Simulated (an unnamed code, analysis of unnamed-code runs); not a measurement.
# N_S in ZnS (F-43m), charge 0, part 2 of 2

One charge state (0) of a substitutional impurity in ZnS (F-43m), run in a cell of 64 host atoms with 1 S taken out and 1 N put in.

unnamed code; plane-wave PAW DFT, LDA; relaxation and single points of a defect supercell.

So far: Starting point; Relaxation, LDA.

### 3. Single point on the relaxed structure

Level of this step: plane-wave PAW DFT, LDA; single point of a neutral defect supercell on the structure relaxed with LDA (unnamed code).

Defect states can disperse in a cell of this size, so the energy is taken again at a 2×2×2 shifted mesh, on the relaxed structure. This run also reports how far each state near the gap is spread, and the spin density at the nuclei.

The sampling is now a 2×2×2 shifted mesh.

The input, q0_M1.point/input.yaml:

```yaml
crystal:
  checkpoint: "../q0_M1.relax_smeared.run"
  host: checkpoint
basis:
  ecutwfc: 420
  xc_grid: 2
hamiltonian:
  xc: lda
kpoints:
  mp_grid: { grid: [2, 2, 2], shift: [0.5, 0.5, 0.5] }
magnetization:
  spin_polarized: true
  initial_magnetization: 1
  spin_locking: { lock_magnetization: hard }
scf:
  occupations: { method: fermi_dirac, width: 0.01 }
  max_iter: 60
output:
  forces: true
  eigenvalues: true
  charged_corrections:
    epsilon: 6.09
    static_epsilon: 8.64
    defect_position: [0.375, 0.375, 0.375]
  eigenstates: { localisation: true }
  populations: true
  efg: {}
  band_densities: [{ bands: [v1, v1] }, { bands: [c1, c1] }]
  write_density: true
  write_potential: true
  volumetric_format: npy
  elf: true
checkpoint:
  write: "../q0_M1.point.run"
  compress: false
  write_wavefunctions: false
  write_every: 100000
```

Command:

```bash
> dft run input.yaml --threads 8 --pin off --max-ram 14131MiB --backend cpu --events-out ev --progress --plain --runs-dir out
```

Numbers of over 12 decimals in the logs are rounded to 6 here.

The log of the run:

```text
[...]
crystal.checkpoint: the structure is that of <dir>, a `relax` run, at its step 5: its result, under lda at a charge of 0 e; 64 atoms read, 0 with a starting moment; no density is read with it (checkpoint.read); crystal.structure_sha256 for this input is
[...]
Crystal: 64 atoms, lattice volume = 1188.795 Å³
Basis set: ecut = 420 eV, 23127 PW (Γ), exchange–correlation on 144×144×144 points (8 copies of the dense FFT grid, shifted against one another)
Bands: 352, of which v1, the nominal top of the filled ones, is band 288 counted from 1 (287 counted from 0)
Symmetry: 1 space group operations
[...]
k-points: 4 of 8 (time reversal used)
[...]
Starting moments: Σ|m| = 1 μB on 64 of 64 sites
[...]
SCF iter   1: F=—  HF=-131262.694338 eV  |F-HF|=—  |Δ(HF+E_count)|=         —  Δρ=1.85e-2 (↑1.78e-2 ↓1.85e-2)  dr2=1.09e1  dr2_m=7.66e-3  M=1.000 μB ∫|m|=1.003 μB  β_m=0.30  ethr=1.89e-3  ⟨swp⟩=7.0  Hψ=13848  notcnv=0  defer=8
[...]
spin=Collinear: Kerker preconditioning applied to the charge; magnetization (m = ρ↑ − ρ↓) channel mixes plain (no charge-response kernel on spin).
SCF iter   2: F=—  HF=-131260.833390 eV  |F-HF|=—  |Δ(HF+E_count)|=    1.86e0  Δρ=1.18e-2 (↑1.16e-2 ↓1.18e-2)  dr2=4.99e0  dr2_m=3.93e-3  M=1.000 μB ∫|m|=1.006 μB  β_m=0.53  ethr=1.89e-3  ⟨swp⟩=2.0  Hψ=3264  notcnv=0  defer=192
[...]
SCF iter  14: F=-131259.264907 eV  HF=-131259.264907 eV  |F-HF|=2.45e-8  |Δ(HF+E_count)|=   4.38e-8  Δρ=5.28e-7 (↑4.89e-7 ↓5.28e-7)  dr2=2.87e-8  dr2_m=6.63e-11  M=1.000 μB ∫|m|=1.031 μB  ethr=1.74e-11  ⟨swp⟩=19.5  Hψ=23978  notcnv=0
SCF 1 converged in 14 iterations: F = -131259.264907 eV  dr2 = 2.87e-8
[...]
SCF converged after 14 iterations
[...]
Magnetization: 1.0000 μB (288.0000 up, 287.0000 down)
Absolute magnetization: 1.0327 μB (∫|ρ↑−ρ↓|, with the PAW one-centre terms)
[...]
Per-site moments (μB) at R_I (Å): [(0.00372088, 0.947978), (0.00417146, 0.945453), (0.00417178, 0.945458), [... 61 left out ...]
Free energy (F): -131259.264907 eV
[...]
Internal energy: -131259.251045 eV  (E = F + TS)
E sigma→0 (E₀):  -131259.257976 eV
Entropy (-TS):   -0.013863 eV (-0.217 meV/atom)
Fermi energy:    6.080192 (↑ 7.563354, ↓ 6.080192) eV
[...]
--- Forces (eV/Å), atoms counted from 1 ---
  atom   1  Zn    -0.00071877    -0.00081374     0.00144781
  atom   2  Zn    -0.00752497    -0.00082077     0.00061853
  [... 5 atoms left out ...]
  atom   8  N      0.00031302     0.00041333     0.00080456
  [... 3 atoms left out ...]
  atom  12  Zn    -0.02198294     0.02164781     0.02070201
  [... 6 atoms left out ...]
  atom  19  Zn    -0.02126012    -0.02021026    -0.02111193
  [... 11 atoms left out ...]
  atom  31  S      0.00515910    -0.01160202     0.01219999
  [... 2 atoms left out ...]
  atom  34  Zn     0.02056773    -0.02022809     0.02138552
  [... 2 atoms left out ...]
  atom  37  S     -0.01161170    -0.00631873    -0.01163819
  atom  38  S     -0.01103585     0.01176666     0.00538473
  [... 7 atoms left out ...]
  atom  46  S     -0.01156977    -0.01252337    -0.00535113
  [... 6 atoms left out ...]
  atom  53  S     -0.01184118     0.00480128     0.01263089
  [... 3 atoms left out ...]
  atom  57  Zn     0.01996064     0.02064536    -0.02142973
  [... 7 atoms left out ...]
  max |Σ_I F_I| component: 2.92e-7 eV/Å
--- PAW observables at the nuclei: V_zz in 10²¹ V/m², potentials from the cell's mean, atoms counted from 1 ---
  [... 14 lines on atoms farther from the defect left out ...]
  atom   8  N  V_zz =    -0.001275   η = 0.4747   by run symmetry: allowed
            electrostatic potential = -514.313942 V   contact ρ = 1390.578175 e/Å³   contact ρ_s (e/Å³): all electrons +0.031136, valence +0.114606
  [... 6 lines on atoms farther from the defect left out ...]
  atom  12  Zn V_zz =    -8.216793   η = 0.0013   by run symmetry: allowed
[...]
atom  19  Zn V_zz =    -8.212659   η = 0.0011   by run symmetry: allowed
[...]
atom  31  S  V_zz =    -1.363825   η = 0.8546   by run symmetry: allowed
[...]
atom  34  Zn V_zz =    -8.208833   η = 0.0011   by run symmetry: allowed
[...]
atom  37  S  V_zz =    -1.367536   η = 0.8519   by run symmetry: allowed
[...]
atom  38  S  V_zz =    -1.366934   η = 0.8520   by run symmetry: allowed
[...]
atom  46  S  V_zz =    -1.366549   η = 0.8506   by run symmetry: allowed
[...]
atom  53  S  V_zz =    -1.366223   η = 0.8507   by run symmetry: allowed
[...]
atom  57  Zn V_zz =    -8.213731   η = 0.0012   by run symmetry: allowed
[...]
--- Band table (eV; the first three rows and the last of 8) ---
[...]
[... further k-points left out ...]
--- Löwdin populations: 64 sites ---
  site symbol       q [e]    m [muB]
     0     Zn     10.7255     0.0018
     1     Zn     10.7274     0.0022
  [... 5 atoms left out ...]
     7      N      6.5845     0.0810
  [... 3 atoms left out ...]
    11     Zn     10.7123     0.0045
  [... 6 atoms left out ...]
    18     Zn     10.7123     0.0045
  [... 11 atoms left out ...]
    30      S      7.0446     0.0310
  [... 2 atoms left out ...]
    33     Zn     10.7123     0.0045
  [... 2 atoms left out ...]
    36      S      7.0446     0.0310
    37      S      7.0446     0.0310
  [... 7 atoms left out ...]
    45      S      7.0446     0.0310
  [... 6 atoms left out ...]
    52      S      7.0446     0.0310
  [... 3 atoms left out ...]
    56     Zn     10.7123     0.0045
  [... 7 atoms left out ...]
  spilling = 0.011802 (of n_electrons = 575.000000)
--- Band densities, each state counted as filled ---
  window                                       electrons  max residual (eV)  cut levels
  bands: [v1, v1]                    1.000000 + 1.000000             3.7e-9           8
  bands: [c1, c1]                    1.000000 + 1.000000             3.8e-5           0
```

The job ended after 3.3 min (8 threads of Arm Neoverse V2, shared host; peak memory 10 GiB).

In the SCF lines HF is the Harris–Foulkes energy and dr2 the Hartree energy of the density residual, in eV; the loop may stop once dr2 is under the threshold and the program's other checks hold. Hψ counts applications of the Hamiltonian.

Under LDA at a 2×2×2 shifted mesh the largest force component on this structure is 0.02 eV/Å.

States next to the filling edge at the first k-point, on the run's own zero (eigenstates.tsv). The participation number counts the atoms that a state is spread over, of 64; bands count from 0.

| spin | band | energy (eV) | occupation | participation | largest share on | share |
| --- | --- | --- | --- | --- | --- | --- |
| down | 282 | 5.559 | 1.00 | 18.6 | N8 | 0.17 |
| down | 283 | 5.659 | 1.00 | 40.5 | S14 | 0.04 |
| down | 284 | 5.705 | 1.00 | 36.1 | N8 | 0.08 |
| down | 285 | 5.705 | 1.00 | 36.1 | N8 | 0.08 |
| down | 286 | 6.080 | 0.50 | 46.4 | N8 | 0.06 |
| down | 287 | 6.080 | 0.50 | 46.4 | N8 | 0.06 |
| down | 288 | 9.077 | 0.00 | 57.6 | N8 | 0.03 |
| down | 289 | 9.487 | 0.00 | 58.8 | Zn26 | 0.02 |
| down | 290 | 9.689 | 0.00 | 60.9 | Zn11 | 0.02 |
| down | 291 | 9.689 | 0.00 | 60.9 | Zn52 | 0.02 |
| down | 292 | 9.752 | 0.00 | 57.9 | Zn1 | 0.03 |
| up | 282 | 5.526 | 1.00 | 19.7 | N8 | 0.17 |
| up | 283 | 5.640 | 1.00 | 40.6 | S14 | 0.04 |
| up | 284 | 5.678 | 1.00 | 36.9 | N8 | 0.08 |
| up | 285 | 5.679 | 1.00 | 36.8 | N8 | 0.08 |
| up | 286 | 6.055 | 1.00 | 47.3 | N8 | 0.05 |
| up | 287 | 6.056 | 1.00 | 47.3 | N8 | 0.05 |
| up | 288 | 9.064 | 0.00 | 57.5 | N8 | 0.03 |
| up | 289 | 9.478 | 0.00 | 58.7 | Zn26 | 0.02 |
| up | 290 | 9.683 | 0.00 | 60.9 | Zn11 | 0.02 |
| up | 291 | 9.683 | 0.00 | 60.9 | Zn52 | 0.02 |
| up | 292 | 9.744 | 0.00 | 57.8 | Zn1 | 0.03 |

Valence electrons by atom (Löwdin), nearest atoms first, with the excess over far atoms of the same element, which can also hold differences between inequivalent host sites (the log counts sites from 0):

| atom | distance from the centre (Å) | electrons | excess |
| --- | --- | --- | --- |
| N8 | 0.01 | 6.584 | - |
| Zn57 | 1.92 | 10.712 | -0.015 |
| Zn34 | 1.93 | 10.712 | -0.015 |
| Zn12 | 1.94 | 10.712 | -0.015 |
| Zn19 | 1.94 | 10.712 | -0.015 |
| S53 | 3.67 | 7.045 | -0.001 |
| S46 | 3.67 | 7.045 | -0.001 |
| S31 | 3.67 | 7.045 | -0.001 |

The largest moments in the atoms' spheres: N8 0.06, S21 0.02, S31 0.02, S14 0.02, S15 0.02, S23 0.02 μB.

Contact couplings A = (2/3) μ0 ge μB gN μN ρs / (2S h), for each element's most abundant magnetic isotope:

| atom | isotope | distance from the centre (Å) | contact spin density (e/Å³) | A (MHz) |
| --- | --- | --- | --- | --- |
| Zn57 | 67Zn | 1.92 | -0.0935 | -3.9 |
| Zn12 | 67Zn | 1.94 | -0.0934 | -3.9 |
| Zn19 | 67Zn | 1.94 | -0.0934 | -3.9 |
| Zn34 | 67Zn | 1.93 | -0.0931 | -3.9 |
| Zn27 | 67Zn | 4.37 | -0.0645 | -2.7 |
| Zn28 | 67Zn | 4.37 | -0.0645 | -2.7 |
| Zn2 | 67Zn | 4.38 | -0.0645 | -2.7 |
| Zn3 | 67Zn | 4.38 | -0.0645 | -2.7 |
| Zn4 | 67Zn | 4.38 | -0.0645 | -2.7 |
| Zn25 | 67Zn | 4.38 | -0.0645 | -2.7 |

Spin density in the ac plane at fractional y = 0.375, through the centre, with atoms of S and N within 0.45 Å of it.

Ten even steps from '_' (0.000 e/Å³) to '@' (0.054 e/Å³), each cell a mean:
```
____________________________________________________________
____________________________________________________________
____________________________________________________________
____________________________________________________________
____________________________________________________________
____________________________________________________________
____________________________________________________________
______..______________________________..____________________
____..__________________________________..__________________
__________..______________________..________________________
________..__________________________..______________________
____________________________________________________________
____________________________________________________________
__________________..--==--..________________________________
__________________::##@@%%::________________________________
__________________::**%%**..________________________________
____________________..::..__________________________________
____________________________________________________________
____________________________________________________________
________....______________________....______________________
__________..______________________..________________________
____..__________________________________..__________________
____________________________________________________________
____________________________________________________________
```
Columns run along a (10.6 Å), rows up along c (10.6 Å). Atoms in or near the plane, at fractional coordinates: S at (0.13, 0.13), N at (0.37, 0.37), S at (0.13, 0.62), S at (0.37, 0.87), S at (0.62, 0.13), S at (0.87, 0.37), S at (0.62, 0.62), S at (0.87, 0.87).

ELF in the ac plane at fractional y = 0.375, through the centre, with atoms of S and N within 0.45 Å of it. It is the smooth field of the valence electrons, not physical close to the nuclei.

Ten even steps from '0' (0.01) to '9' (0.83), each cell a mean:
```
211121114789974211211124799974
310000137998997310000137997997
510000159941498510000158950499
410000148963698410000148963698
210000126999996210000126999996
112443212577742123443112577752
247888521122211258887421122211
489889952000002599889841000001
698217973000003797128962000002
699438973000003798349962000002
479999842100012489999741100011
236786421122211246876321244421
112222112357632112222124789874
310000123798973210000137998997
510000126962696210000158940499
410000125885885210000148973698
210111112588852111110126999996
123554211234421124553212577752
258998631111111368998521122211
589879962100012699789952000001
698207983000003797128962000002
699548972000003798559952000002
379999741000011479999731100011
135776321234421236775311244421
```
Columns run along a (10.6 Å), rows up along c (10.6 Å). Atoms in or near the plane, at fractional coordinates: S at (0.13, 0.13), N at (0.37, 0.37), S at (0.13, 0.62), S at (0.37, 0.87), S at (0.62, 0.13), S at (0.87, 0.37), S at (0.62, 0.62), S at (0.87, 0.87).

Electrostatic potential energy in the ac plane at fractional y = 0.375, through the centre, with atoms of S and N within 0.45 Å of it. With pseudopotentials it is smooth inside the atoms' cores, unlike the true potential.

Ten even steps from '0' (-33 eV) to '9' (11 eV), each cell a mean:
```
999999999987899999999999987899
999999999621269999999999621269
999999998302038999999998302038
999999998401048999999998401048
999999999854589999999999854579
999999999999999999999999999999
998888999999999998888999999999
985224899999999984225899999999
971110599999999960111799999999
972011699999999960101799999999
986435899999999985336899999999
999989999999999999899999999999
999999999999999999999999987899
999999999853589999999999621269
999999999600079999999998302038
999999999720179999999998401048
999999999987899999999999854579
999999999999998999999999999999
998778999999999998778999999999
984103799999999973114899999999
971120599999999950211799999999
973001699999999971002799999999
997556899999999986557999999999
999999999999999999999999999999
```
Columns run along a (10.6 Å; values clipped at the 3rd and 97th percentile), rows up along c (10.6 Å). Atoms in or near the plane, at fractional coordinates: S at (0.13, 0.13), N at (0.37, 0.37), S at (0.13, 0.62), S at (0.37, 0.87), S at (0.62, 0.13), S at (0.87, 0.37), S at (0.62, 0.62), S at (0.87, 0.87).

### 4. Outcome

```json
{
  "charge": "0",
  "total moment": "1.00 μB, locked in the input",
  "energy gained in the first finished relaxation of this state as set up": "2.58 eV, from the randomly displaced start",
  "largest displacement from the ideal sites": "0.36 Å",
  "neighbours of N8": "Zn 1.93, Zn 1.93, Zn 1.93, Zn 1.93, S 3.68, S 3.68, S 3.68, S 3.68, S 3.68, S 3.68, S 3.68, S 3.68, S 3.68, S 3.68 Å",
  "move of N8 off its site": "0.00 Å",
  "states at the filling edge": "filled in part",
  "largest moment in an atom's sphere": "0.06 μB on N8"
}
```

At charge 0 the cell relaxes by 2.58 eV from its start (a figure that depends in part on that start) in its first finished relaxation; after the last one (LDA) atoms stand up to 0.36 Å from the ideal sites. place-levels (LDA) holds charge 0 at 1 μB, and puts (0/−1) at 0.07 eV above the valence top, with a gap of 2.13 eV. The energy fell by 2.576 eV from the randomly displaced start; against the sites as typed, Zn12 ends farthest off, by 0.36 Å, once the mean shift is taken out. Under LDA at a 2×2×2 shifted mesh, some levels at the filling edge are filled in part, under a smearing of 0.01 eV. Under LDA the spin or a carrier reads as spread out; as far as it is, those hyperfine couplings shrink as the cell grows and aren't those of a centre alone. Limits: LDA makes the gap too small and tends to spread out bound carriers.

[Logs are printed without paths, hosts, clocks, repeated set-up lines and the standing remarks that a program may print on its own settings, such as how far it seeks lower states.]

[Hosts, paths, dates, database ids (printed as entryN), source tags and the programs' standing remarks are cut or masked in the printed files.]

[A defect's name tells the site on which it was built; relaxed atoms can leave that site.]

[For some hosts the program warned that the k-mesh of the response run may be too coarse for force constants and the static dielectric constant; such warnings are not shown here.]
